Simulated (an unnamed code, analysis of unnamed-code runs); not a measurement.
# Charge state +1 of Zn_Mg in MgO (Fm-3m), part 2 of 2

Wanted: the geometry of Zn_Mg at charge +1 in MgO (Fm-3m), and the states that it brings. We take a cell of 54 host atoms with 1 Mg taken out and 1 Zn put in.

unnamed code; plane-wave PAW DFT, PBEsol; relaxation and single points of a defect supercell at fixed charge in a uniform background.

So far: The starting structure; Geometry, PBEsol.

**3. Single point**

Level of this step: plane-wave PAW DFT, PBEsol; single point of a charged defect supercell on the structure relaxed with PBEsol; PAW set soft_1 (unnamed code).

Defect states can disperse in a cell of this size, so the energy is taken again at a 2×2×2 shifted mesh, on the relaxed structure. This run also reports how far each state near the gap is spread, and the spin density at the nuclei.

The sampling is now a 2×2×2 shifted mesh.

qp1_M1.point/input.yaml

```yaml
crystal:
  checkpoint: "../qp1_M1.relax_smeared.run"
  host: checkpoint
total_charge: 1
basis:
  ecutwfc: 420
  xc_grid: 2
hamiltonian:
  xc: pbesol
  pseudopotentials: { kind: paw, paw: { folder: soft_1 }, xc_functional: pbe }
kpoints:
  mp_grid: { grid: [2, 2, 2], shift: [0.5, 0.5, 0.5] }
magnetization:
  spin_polarized: true
  initial_magnetization: 1
  spin_locking: { lock_magnetization: hard }
scf:
  occupations: { method: fermi_dirac, width: 0.01 }
  max_iter: 60
output:
  forces: true
  eigenvalues: true
  charged_corrections:
    epsilon: 3.24
    static_epsilon: 10.37
    defect_position: [0.666667, 0.666667, 0.333333]
  eigenstates: { localisation: true }
  populations: true
  efg: {}
  band_densities: [{ bands: [v1, v1] }, { bands: [c1, c1] }]
  write_density: true
  write_potential: true
  volumetric_format: npy
  elf: true
checkpoint:
  read: "../qp1_M1.relax_smeared.run"
  write: "../qp1_M1.point.run"
  compress: false
  write_wavefunctions: false
  write_every: 100000
```

Command:

```
dft run input.yaml --threads 4 --pin off --max-ram 7536MiB --backend cpu --events-out ev --progress --plain --runs-dir out
```

Numbers of over 12 decimals in the logs are rounded to 6 here.

Output:

```text
[...]
Warning: at least one further symmetry operation maps every atom of the structure, as the run holds it, onto an atom to within 1.07e-5 (fractional), and is not used: to satisfy it, and what else the atoms miss by up to 2.00e-5, twice [...]
crystal.checkpoint: the structure is that of <dir>, a `relax` run, at its step 5: its result, under pbesol at a charge of 1 e; 54 atoms read, 0 with a starting moment; crystal.structure_sha256 for this input is
[...]
Crystal: 54 atoms, lattice volume = 505.423 Å³
Basis set: ecut = 420 eV, 9841 PW (Γ), exchange–correlation on 120×120×120 points (8 copies of the dense FFT grid, shifted against one another)
Bands: 271, of which v1, the nominal top of the filled ones, is band 217 counted from 1 (216 counted from 0)
Symmetry: 1 space group operations
[...]
k-points: 4 of 8 (time reversal used)
[...]
Stability of the state it starts from, as read at its close in the collinear treatment: not read negative (Ritz values of 1 − χ₀K, real part plus size of imaginary part, from 1.1 to 1.3, by its mixing steps under no symmetry); [...]
Starting moments: Σ|m| = 1 μB on 54 of 54 sites; this step starts from the density that it was given
[...]
iter 1 solved again at ethr=2.87e-5 eV; its pass at ethr=3.10e-3 eV (dr2=1.24e-1 eV) is discarded
[...]
SCF iter  11: F=-68222.676064 eV  HF=-68222.676064 eV  |F-HF|=2.26e-9  |Δ(HF+E_count)|=  4.95e-10  Δρ=5.59e-7 (↑2.99e-7 ↓5.59e-7)  dr2=3.12e-9  dr2_m=2.34e-10  M=1.000 μB ∫|m|=1.107 μB  ethr=7.30e-12  ⟨swp⟩=6.0  Hψ=10043  notcnv=0
SCF 1 converged in 11 iterations: F = -68222.676064 eV  dr2 = 3.12e-9
[...]
SCF converged after 11 iterations
[...]
Magnetization: 1.0000 μB (217.0000 up, 216.0000 down)
Absolute magnetization: 1.1063 μB (∫|ρ↑−ρ↓|, with the PAW one-centre terms)
[...]
Per-site moments (μB) at R_I (Å): [(0.00050565, 0.863706), (0.029482, 0.868552), (-0.000171184, 0.869754), [... 51 left out ...]
Free energy (F): -68222.676064 eV
[...]
Internal energy: -68222.669898 eV  (E = F + TS)
E sigma→0 (E₀):  -68222.672981 eV
Entropy (-TS):   -0.006166 eV (-0.114 meV/atom)
Fermi energy:    7.920013 (↑ 10.358452, ↓ 7.919952) eV
[...]
--- Forces (eV/Å), atoms counted from 1 ---
  atom   1  Mg     0.00845554     0.00917935     0.03247331
  atom   2  O     -0.01389382    -0.01403947     0.00843343
  [... 18 atoms left out ...]
  atom  21  Mg     0.00431540    -0.00455247    -0.00067222
  [... 6 atoms left out ...]
  atom  28  O      0.01031322     0.01017070     0.02953118
  [... 3 atoms left out ...]
  atom  32  O      0.01044242     0.02967094     0.01015696
  atom  33  Mg     0.01742069    -0.01399449    -0.01419099
  atom  34  O     -0.02984489    -0.01042235    -0.01046065
  atom  35  Mg     0.00405289    -0.00099972    -0.00467129
  [... 8 atoms left out ...]
  atom  44  O      0.02979228     0.01023884     0.01013321
  [... 1 atom left out ...]
  atom  46  O     -0.01021506    -0.02975052    -0.01048358
  [... 3 atoms left out ...]
  atom  50  O     -0.01031774    -0.01044308    -0.02959688
  atom  51  Zn    -0.00001868    -0.00022856     0.00036296
  [... 3 atoms left out ...]
  max |Σ_I F_I| component: 7.86e-6 eV/Å
--- PAW observables at the nuclei: V_zz in 10²¹ V/m², potentials from the cell's mean, atoms counted from 1 ---
  [... 40 lines on atoms farther from the defect left out ...]
  atom  21  Mg V_zz =    -0.163971   η = 0.1069   by run symmetry: allowed
            electrostatic potential = -1104.649388 V   contact ρ = 7791.655116 e/Å³   contact ρ_s (e/Å³): all electrons -0.023179, valence -0.022809
  [... 12 lines on atoms farther from the defect left out ...]
  atom  28  O  V_zz =    +4.357252   η = 0.0500   by run symmetry: allowed
[...]
atom  32  O  V_zz =    +4.353287   η = 0.0502   by run symmetry: allowed
[...]
atom  33  Mg V_zz =    -0.153057   η = 0.2000   by run symmetry: allowed
[...]
atom  34  O  V_zz =    +4.350558   η = 0.0504   by run symmetry: allowed
[...]
atom  35  Mg V_zz =    -0.163505   η = 0.1062   by run symmetry: allowed
[...]
atom  44  O  V_zz =    +4.350697   η = 0.0502   by run symmetry: allowed
[...]
atom  46  O  V_zz =    +4.351298   η = 0.0503   by run symmetry: allowed
[...]
atom  50  O  V_zz =    +4.355852   η = 0.0502   by run symmetry: allowed
[...]
atom  51  Zn V_zz =    +0.067826   η = 0.0416   by run symmetry: allowed
[...]
--- Charged-cell corrections in eV (Makov–Payne, q = +1.000 e, ε = 3.240 of the electrons, 10.370 with the ions) ---
[...]
E_corr1          = +0.805746  (monopole, q²α_M/2εL)
  F Makov-Payne    = n/a  (the rows are of the electrons' constant alone; dft place-levels tells what screens the charge)
[...]
--- Band table (eV; the first three rows and the last of 8) ---
[...]
[... further k-points left out ...]
--- Löwdin populations: 54 sites ---
  site symbol       q [e]    m [muB]
     0     Mg      8.4663    -0.0014
     1      O      7.3556     0.0326
  [... 18 atoms left out ...]
    20     Mg      8.4666    -0.0014
  [... 6 atoms left out ...]
    27      O      7.3064     0.0840
  [... 3 atoms left out ...]
    31      O      7.3065     0.0839
    32     Mg      8.4666    -0.0014
    33      O      7.3066     0.0838
    34     Mg      8.4666    -0.0014
  [... 8 atoms left out ...]
    43      O      7.3065     0.0838
  [... 1 atom left out ...]
    45      O      7.3065     0.0838
  [... 3 atoms left out ...]
    49      O      7.3065     0.0839
    50     Zn     10.5264     0.0522
  [... 3 atoms left out ...]
  spilling = 0.009054 (of n_electrons = 433.000000)
--- Band densities, each state counted as filled ---
  window                                       electrons  max residual (eV)  cut levels
  bands: [v1, v1]                    1.000000 + 1.000000             2.7e-8           2
  bands: [c1, c1]                    1.000000 + 1.000000             8.3e-5           0
```

The job ended after 1.9 min (4 threads of Arm Neoverse V1, shared host; peak memory 2.9 GiB).

Under PBEsol at a 2×2×2 shifted mesh the largest force component on this structure is 0.03 eV/Å.

States next to the filling edge at the first k-point, on the run's own zero (eigenstates.tsv). The participation number counts the atoms that a state is spread over, of 54; bands count from 0.

| spin | band | energy (eV) | occupation | participation | largest share on | share |
| --- | --- | --- | --- | --- | --- | --- |
| down | 209 | 7.447 | 1.00 | 21.7 | O16 | 0.06 |
| down | 210 | 7.475 | 1.00 | 28.8 | O6 | 0.05 |
| down | 211 | 7.597 | 1.00 | 27.8 | O8 | 0.06 |
| down | 212 | 7.597 | 1.00 | 27.8 | O54 | 0.06 |
| down | 213 | 7.835 | 1.00 | 18.8 | O34 | 0.11 |
| down | 214 | 7.835 | 1.00 | 18.8 | O50 | 0.12 |
| down | 215 | 7.938 | 0.14 | 24.0 | O34 | 0.08 |
| down | 216 | 7.938 | 0.14 | 24.0 | O28 | 0.09 |
| down | 217 | 12.874 | 0.00 | 45.6 | Zn51 | 0.07 |
| down | 218 | 14.677 | 0.00 | 27.4 | Zn51 | 0.13 |
| down | 219 | 15.271 | 0.00 | 36.0 | Zn51 | 0.10 |
| up | 211 | 7.547 | 1.00 | 28.2 | O8 | 0.06 |
| up | 212 | 7.547 | 1.00 | 28.2 | O20 | 0.06 |
| up | 213 | 7.696 | 1.00 | 13.4 | O28 | 0.15 |
| up | 214 | 7.696 | 1.00 | 13.4 | O34 | 0.13 |
| up | 215 | 7.860 | 1.00 | 29.9 | O14 | 0.04 |
| up | 216 | 7.860 | 1.00 | 29.9 | O36 | 0.04 |
| up | 217 | 12.850 | 0.00 | 44.6 | Zn51 | 0.07 |
| up | 218 | 14.638 | 0.00 | 25.5 | Zn51 | 0.14 |
| up | 219 | 15.242 | 0.00 | 37.1 | Zn51 | 0.09 |
| up | 220 | 15.592 | 0.00 | 46.0 | O34 | 0.04 |
| up | 221 | 15.592 | 0.00 | 46.0 | O28 | 0.04 |

Löwdin populations of the atoms near the centre, and their excess over far atoms of the same element, which can also hold differences between inequivalent host sites (the log counts sites from 0):

| atom | distance from the centre (Å) | electrons | excess |
| --- | --- | --- | --- |
| Zn51 | 0.01 | 10.526 | - |
| O32 | 2.10 | 7.306 | -0.051 |
| O34 | 2.10 | 7.307 | -0.051 |
| O28 | 2.11 | 7.306 | -0.051 |
| O50 | 2.11 | 7.306 | -0.051 |
| O44 | 2.11 | 7.307 | -0.051 |
| O46 | 2.11 | 7.307 | -0.051 |
| Mg21 | 2.98 | 8.467 | -0.001 |

The largest moments in the atoms' spheres: Zn51 0.08, O28 0.07, O50 0.07, O32 0.07, O44 0.07, O46 0.07 μB.

Contact couplings A = (2/3) μ0 ge μB gN μN ρs / (2S h), for each element's most abundant magnetic isotope:

| atom | isotope | distance from the centre (Å) | contact spin density (e/Å³) | A (MHz) |
| --- | --- | --- | --- | --- |
| Zn51 | 67Zn | 0.01 | -0.673 | -28.0 |
| O28 | 17O | 2.11 | 0.0411 | -3.7 |
| O50 | 17O | 2.11 | 0.0411 | -3.7 |
| O32 | 17O | 2.10 | 0.0410 | -3.7 |
| O46 | 17O | 2.11 | 0.0410 | -3.7 |
| O44 | 17O | 2.11 | 0.0410 | -3.7 |
| O34 | 17O | 2.10 | 0.0409 | -3.7 |
| Mg19 | 25Mg | 4.22 | -0.0255 | 1.0 |
| Mg29 | 25Mg | 4.23 | -0.0255 | 1.0 |
| Mg1 | 25Mg | 4.23 | -0.0254 | 1.0 |

Spin density in the ac plane at fractional y = 0.667, through the centre, with atoms of Mg and Zn within 0.45 Å of it.

Ten even steps from '_' (0.00 e/Å³) to '@' (0.32 e/Å³), each cell a mean:
```
__________________________________________________
__________________________________________________
__________________________________________________
__________________________________________________
__________________________________________________
__________________________________________________
__________________________________________________
__________________________________________________
__________________________________________________
__________________________________________________
__________________________________________________
__________________________________________________
__________________________________________________
__________________________________________________
______________________________..::..______________
______________________________..@@##______________
________________________________--**..____________
__________________________________________________
__________________________________________________
__________________________________________________
__________________________________________________
__________________________________________________
__________________________________________________
__________________________________________________
```
Columns run along a (8.9 Å), rows up along c (8.9 Å). Atoms in or near the plane, at fractional coordinates: Mg at (0.00, 0.00), Mg at (0.00, 0.33), Mg at (0.00, 0.67), Mg at (0.33, 0.00), Mg at (0.33, 0.33), Mg at (0.33, 0.67), Mg at (0.67, 0.00), Zn at (0.67, 0.33), Mg at (0.67, 0.67).

Valence density in the ac plane at fractional y = 0.667, through the centre, with atoms of Mg and Zn within 0.45 Å of it. It is the smooth field of the valence electrons, not physical close to the nuclei.

Ten steps, logarithmic in the rise over the least value, from '_' (0 e/Å³) to '@' (31 e/Å³), each cell a mean:
```
%%##--________++%%%%==________--##%%**..______..**
====..__________--++::__________::====__________..
__________________________________________________
__________________________________________________
__________________________________________________
____________..::..____________::::____________..::
**::________--**##--________..**##++..________==##
@@**..______--##@@%%::________**@@%%++________==%%
%%##--________++%%%%==________--##%%**..______..**
====..__________--==::__________::==--__________..
__________________________________________________
__________________________________________________
__________________________________________________
..__________..::..__________..--::..__________..::
**::________--**##--________::++##++::________==##
@@**..______--##@@##::______..**@@@@++..______==%%
%%##--________++%%%%==________--##@@**::______..**
====..__________--++::________..--====::________..
__________________________________......__________
__________________________________________________
__________________________________________________
____________..::..____________::::____________..::
**::________--**##--________..**##++..________==##
@@**..______::##@@%%::________**@@%%++________==%%
```
Columns run along a (8.9 Å), rows up along c (8.9 Å). Atoms in or near the plane, at fractional coordinates: Mg at (0.00, 0.00), Mg at (0.00, 0.33), Mg at (0.00, 0.67), Mg at (0.33, 0.00), Mg at (0.33, 0.33), Mg at (0.33, 0.67), Mg at (0.67, 0.00), Zn at (0.67, 0.33), Mg at (0.67, 0.67).

ELF in the ac plane at fractional y = 0.667, through the centre, with atoms of Mg and Zn within 0.45 Å of it. It is the smooth field of the valence electrons, not physical close to the nuclei.

Ten even steps from '_' (0.00) to '@' (0.33), each cell a mean:
```
**@@++..----..######%%..::--..++%%**@@::::--::::%%
##%%==..++##==::++%%++..==##**::==####::::**##--::
........==%%##--........--##%%++::......::**@@##::
::--==----++**==::--==--::==**++--::----::--****--
::==##**--::::::::--####==::::::..::++%%++::::::..
::::**%%++..::==--..++%%**::..==--..--####--..--==
%%--::====..**@@%%++..====::--@@@@##::--++--..%%@@
==%%::::::..++%%--%%==..::::::@@==**##..::::..##**
**@@++..----..######%%..::--..++%%**@@::::--::::%%
##%%--..++##==::++%%++..--**++..==####::::****--::
........==%%%%==........--**##==........::**@@**::
::--==----++**==::::----::--++==--::----::--****--
::==##**--::::::::--****==----------==**++::::::..
::::**%%++..::==--..==**++----------==****--..--==
%%--::====..**@@%%++..--==----____..----==::..%%@@
==%%::::::..++%%--%%==..::----______..----::..##**
**@@++..----..######%%..::----::______------::::%%
##%%==..++##==::++%%++..--++==----..::----++++--::
........==%%##--........--**##==----------++##**::
::--==----++**==::--==--::==++==------------++++--
::==##**--::::::::--####==::::....::==**==::......
::::**%%++..::==--..++%%**::..==--..--****--..--==
%%--::++==..**@@%%++..====::--@@@@##::--==::..%%@@
==%%::::::..++%%--%%==..::::::@@==**##..::::..##**
```
Columns run along a (8.9 Å), rows up along c (8.9 Å). Atoms in or near the plane, at fractional coordinates: Mg at (0.00, 0.00), Mg at (0.00, 0.33), Mg at (0.00, 0.67), Mg at (0.33, 0.00), Mg at (0.33, 0.33), Mg at (0.33, 0.67), Mg at (0.67, 0.00), Zn at (0.67, 0.33), Mg at (0.67, 0.67).

From the caveats of place-levels on the PBEsol run of this state at a 2×2×2 shifted mesh, each cut to its opening words:

- charge +1 (1 μB): it parts from the run at its places by a charge that spreads by about 2 Å along one vector (1.3 Å or more is wide), by its potential at epsilon 3.24, taken for [...]
- charge +1 (1 μB): a band-filling correction moves a carrier to the host's band edge, which changes its energy by -0.158 eV
- charge +1 (1 μB): its alignment with the host at atomic sites is doubtful: the cell is too small to show whether the defect's potential has decayed: take a larger one

**4. Results**

```json
{
 "charge": "+1",
 "total moment": "1.00 μB, locked in the input",
 "energy gained in the first finished relaxation of this state as set up": "0.71 eV, from the randomly displaced start",
 "largest displacement from the ideal sites": "0.01 Å",
 "neighbours of Zn51": "O 2.11, O 2.11, O 2.11, O 2.11, O 2.11, O 2.11 Å",
 "move of Zn51 off its site": "0.00 Å",
 "states at the filling edge": "filled in part",
 "largest moment in an atom's sphere": "0.08 μB on Zn51"
}
```

**Reading.** At charge +1 the cell relaxes by 0.71 eV from its start (a figure that depends in part on that start) in its first finished relaxation; after the last one (PBEsol) atoms stand up to 0.01 Å from the ideal sites. place-levels (PBEsol) holds charge +1 at 1 μB, and puts (+1/0) at 0.00 eV (with band filling) above the valence top, with a gap of 4.62 eV. The energy fell by 0.711 eV from the randomly displaced start; against the sites as typed, Mg29 ends farthest off, by 0.01 Å, once the mean shift is taken out. Against a neutral run at the same places, place-levels reads the difference in charge as wide (2.01 Å where it is widest against the cell, wide from 1.26 Å); the carrier so read can be that of either run. Under PBEsol at a 2×2×2 shifted mesh, some levels at the filling edge are filled in part, under a smearing of 0.01 eV. Under PBEsol at a 2×2×2 shifted mesh, the place-levels run that reads this state adds a band-filling term of -0.16 eV, which it does where it finds carriers beyond a band edge of the host. Under PBEsol the spin or a carrier reads as spread out; as far as it is, those hyperfine couplings shrink as the cell grows and aren't those of a centre alone. Limits: the images are only 8.9 Å apart; PBEsol makes the gap too small and tends to spread out bound carriers.

[Logs are printed without paths, hosts, clocks, repeated set-up lines and the standing remarks that a program may print on its own settings, such as how far it seeks lower states.]

[Hosts, paths, dates, database ids (printed as entryN), source tags and the programs' standing remarks are cut or masked in the printed files.]

[A defect's name tells the site on which it was built; relaxed atoms can leave that site.]

[For some hosts the program warned that the k-mesh of the response run may be too coarse for force constants and the static dielectric constant; such warnings are not shown here.]
